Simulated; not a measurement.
# Ewald energy and pressure of the pseudo-ions in body-centred cubic tantalum by the ion-sphere model

The output of a plane-wave calculation usually lists an Ewald energy among the parts of the total. It is large and negative, and anyone reading the output may want to know whether its size is right for the metal and what it does to the pressure. For body-centred cubic tantalum the answer needs only the atomic volume and the charge of the pseudo-ion. The first attempt below contains an error in one of the two energy terms, which a check exposes and which is then corrected.

## Point ions in a uniform background

The ion-ion, ion-electron and electron-electron energies of an infinite crystal each diverge at G = 0, while their sum stays finite because the cell is neutral. The code drops the G = 0 terms. For the ions this amounts to point charges +Ze in a uniform background of opposite charge.

The ion-sphere model replaces the Wigner-Seitz cell around each ion by a sphere of the same volume, with radius r_s. This is its one approximation. The sphere is neutral and has no field outside, so the spheres don't interact, and the energy an atom is that of a single sphere. It has two parts, the attraction between ion and background and the self-energy of the background:

E = −(3/2) Z²e²/(4πε₀r_s) + (3/5) Z²e²/(4πε₀r_s) = −(9/10) Z²e²/(4πε₀r_s)

Since r_s ∝ V^(1/3), the energy goes as V^(−1/3), and the pressure is

P = −dE/dV = E/(3V)

| quantity | symbol | value | unit | origin |
| --- | --- | --- | --- | --- |
| volume an atom | V_a | 18.310 | Å³ | computed [1] |
| valence charge of the Ta pseudo-ion | Z | 13 | e | property of the data set used in the run |

[1] Computed: unnamed code, plane-wave PAW DFT, PBE; relaxation of a reference phase for chemical potentials.

Constants: e^2/4πε_0 = 14.4 eV Å; 160.22 GPa per eV/Å³.

The volume is a computed one, from a relaxation whose starting structure came from the Crystallography Open Database. The charge counts the 5s and 5p electrons as valence, together with the five outer ones.

The runs behind the computed values (settings):

| task | program | k mesh | cutoff | occupations | volume an atom (Å³) |
| --- | --- | --- | --- | --- | --- |
| relaxation | unnamed code | 16×16×16 | 420 eV | fermi-dirac 0.05 eV | 18.310 |

## First attempt

The radius follows from the volume an atom:

r_s = (3V_a/4π)^(1/3) = (3 × 18.310 Å³/(4π))^(1/3) = 1.6351 Å

The attraction of the ion to its background is

E₁ = −1.5 × 13² × 14.4 eV Å / 1.6351 Å = −2232.5 eV

The self-energy is a sum over pairs of charge elements within one sphere. Each pair must be counted once, so a factor ½ is put before the 3/5:

E₂ = 0.3 × 13² × 14.4 eV Å / 1.6351 Å = 446.50 eV

The sum is

E = −2232.5 eV + 446.50 eV = −1786.0 eV

## The check and the fault

By the law, the ratio E/E₁ must be (9/10)/(3/2) = 0.60, whatever the charge and the volume. The numbers give 1786.0/2232.5 = 0.80. The prefactors used add up to −1.5 + 0.3 = −1.2 instead of −0.9, so the fault lies in a prefactor and not in the data.

Building up the sphere shell by shell shows which one. Let a sphere of radius R and total charge Q be filled out to radius r. It then holds the charge q = Qr³/R³, and the next shell brings dq = 3Qr² dr/R³ against the potential q/(4πε₀r). The work is

∫ q dq/(4πε₀r) = 3Q²/(4πε₀R⁶) ∫₀ᴿ r⁴ dr = (3/5) Q²/(4πε₀R)

Each shell is brought up only against the charge already in place, so every pair has been counted once. The 3/5 already contains the half, and the first attempt applied it twice.

## Corrected energy and pressure

E₂ = 0.6 × 13² × 14.4 eV Å / 1.6351 Å = 893.01 eV

E = −2232.5 eV + 893.01 eV = −1339.5 eV

The ratio E/E₁ is now 0.60, as it must be. The pressure of this term is

P = −1339.5 eV/(3 × 18.310 Å³) × 160.22 GPa/(eV/Å³) = −3907 GPa

The negative sign means that the term pulls the crystal together.

## What the numbers depend on

The energy goes as Z²V^(−1/3). PBE volumes of such metals are usually good to a per cent or two, which moves the energy by about half a per cent. The choice of valence electrons matters far more. With only the five outer electrons as valence, the factor (5/13)² would cut the term to about a seventh, though the metal would be the same. The term therefore has no physical meaning alone. Only its sum with the Hartree and ion-electron terms is free of the convention for G = 0.

The same holds for the pressure. If all electrons sat in neutral, spherical atoms that didn't overlap, the full electrostatic energy would not depend on the spacing, and the other electrostatic terms would have to cancel this pressure exactly. In tantalum the 5s and 5p electrons, eight of the thirteen, stay close to the ion, so much of the cancellation is of this kind. The kinetic and exchange-correlation energies of the electrons balance the rest.

## Against the lattice sum

| quantity | by hand | reference | unit | hand value less reference |
| --- | --- | --- | --- | --- |
| electrostatic energy an atom, against the Ewald sum of the run | −1339.5 | −1333.4 (a) | eV | −6.1 (−0.5 %) |

(a) Full calculation, as in [1].

The reference is the Ewald sum of the run, which treats the same point charges at the same volume but on the actual lattice. An error of PBE in the volume is common to both values and drops out. Rounding of the constant and the radius accounts for less than about 0.1 eV. The 6.1 eV by which the estimate lies too low therefore come from replacing the cell by a sphere.

The sign can be argued. Inside the neutral sphere the potential is positive and falls to zero at the surface. Reshaping the sphere into a polyhedron of equal volume moves negative background from inside, where the potential is positive, to the corners outside, where it is zero. This raises the energy, and the self-energy of the displaced charge, which is never negative, raises it further. The polyhedra also interact weakly, which this argument leaves out, but the Lieb–Narnhofer bound covers the whole crystal: no arrangement of equal point charges in a uniform background lies below the ion-sphere value. The miss is small because the body-centred cell, a truncated octahedron, is close to a sphere.

The lattice sum also scales as V^(−1/3), so the pressure is too negative by the same half per cent. That is good enough to recognise a wrong ionic charge or a badly wrong volume in an output. It is of no use for choosing between crystal structures, whose energies typically differ by some tenths of an eV an atom or less: the model knows only the volume and gives every structure the same energy.

Measured cost: 14 s on 1 thread of Intel Xeon at 2.80GHz (Skylake/Cascade Lake), shared host (cell relaxation, PBE, Ta, 1 atom, k-mesh 16×16×16, cutoff 420 eV).
